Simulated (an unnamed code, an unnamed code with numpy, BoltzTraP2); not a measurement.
# ZnS (Wurtzite-2H): |S| of holes against n = N_ionised, fitted and tested on a withheld row

The database entry behind the starting cell differs from later determinations by our own check (about 0.4 % short), so it need not match the best structure at ambient conditions.

System: ZnS (Wurtzite-2H), 2 Zn and 2 S in the cell, space group P6_3mc. Cell as run: a = 3.738, b = 3.738, c = 6.143 Å, angles 90.0, 90.0, 120.0°, 4 atoms. From the study “What limits the mobility in ZnS (Wurtzite-2H)”.

Method: DFT LDA, scalar-relativistic, plane waves, PAW (unnamed code). Settings shared by all rows: cutoff 420 eV. The relaxation-time mobilities include in-scattering, computed again from the inputs after a first pass without it. The continuum model cannot tell whether a carrier traps itself on a few atoms, as holes do in many halides and oxides. Two models stand side by side: the polaron model dresses the carrier and counts polar modes alone, while the relaxation-time model keeps the bare mass and adds acoustic and impurity scattering, so their mobilities need not agree. Hellwarth's formula also reads low where kT is well under the phonon energy, by about 3kT/2ħω. These are closed-form models on parabolic, isotropic bands, good for trends.

Parabolic valleys; elastic rates added, polar scattering with in-scattering (Rode's ladder).

The table, with one value held back:

```
n = N_ionised (cm⁻³)  |S| of holes (μV/K)
            1.000e15                 1106
            1.000e16                  909
            1.000e17                  716
            1.000e18                    ?
            1.000e19                  356
            1.000e20                  170
```

Choose a law, fit it, and give the withheld |S| of holes (n = N_ionised = 1.000e18 cm⁻³).

**Law.** For a non-degenerate semiconductor the Seebeck coefficient moves by (k/e) ln 10 = 198 μV/K for each decade of carriers, a straight line in log10 n. Only rows with |S| over 200 μV/K (a picked bound, near the onset of degeneracy) and past any maximum of |S| are used. In symbols, S = c0 + c1 log10 n, with |S| of holes in μV/K.

**Fit.** Least squares on 4 rows: the means are 16.75 for log10 n and 771.75 for the value; the sums about the means are Sxx = 8.75 and Sxy = -1637.25. So c1 = Sxy/Sxx = -187.11 and c0 = 771.75 − c1 × 16.75 = 3905.91.

```
n = N_ionised (cm⁻³)  log10 n  computed     fit  computed − fit
            1.000e15       15      1106  1099.3             6.7
            1.000e16       16       909   912.1            -3.1
            1.000e17       17       716   725.0            -9.0
            1.000e19       19       356   350.8             5.2
```

The slope is -187 μV/K a decade, 94 % of the non-degenerate 198.

**Prediction.** At n = N_ionised = 1.000e18 cm⁻³, log10 n = 18, so the law predicts 537.9 μV/K. The computed value is 534 μV/K, 3.9 below the prediction (0.7 % of it). The row lies between fitted rows, so this is an interpolation. The miss is smaller than the rms residual of the fit, 6.4.

Measured cost of this study's runs, whether or not they are used above (LDA, ZnS, 4 atoms), all on 2 threads of Intel Xeon at 2.60GHz (Ice Lake), shared host:

| program | run | k-mesh | cutoff | dense mesh | runs | wall time |
| --- | --- | --- | --- | --- | --- | --- |
| unnamed code | SCF | 6×6×4 | 420 eV | – | 2 | 2.6 to 11 s each |
| unnamed code | cell relaxation | 9×9×6 | 420 eV | – | 2 | 6.5 to 19 s each |
| unnamed code | SCF | 9×9×6 | 420 eV | – | 1 | 2.8 s |
| unnamed code | SCF, dense-mesh levels and bands, from a saved state | 9×9×6 | 420 eV | 18×18×10 | 1 | 14 s |
| unnamed code | SCF and states at listed k-points, from a saved state | 9×9×6 | 420 eV | – | 3 | 3.8 to 10 s each |
| BoltzTraP2 | BoltzTraP2 interpolation and integration | – | – | 18×18×10 | 1 | 5.7 s |
| unnamed code | relaxation of atoms and states at listed k-points | 6×6×4 | 420 eV | – | 6 | 3.1 to 9.1 s each |
| unnamed code | DFPT phonons | 9×9×6 | 420 eV | – | 1 | 1.8 min |

[Launcher and loader lines and one remark on files are left out of these logs.]

[Logs are printed without paths, hosts, clocks, repeated set-up lines and the standing remarks that a program may print on its own settings, such as how far it seeks lower states.]

[Hosts, paths, dates, database ids (printed as entryN), source tags and the programs' standing remarks are cut or masked in the printed files.]
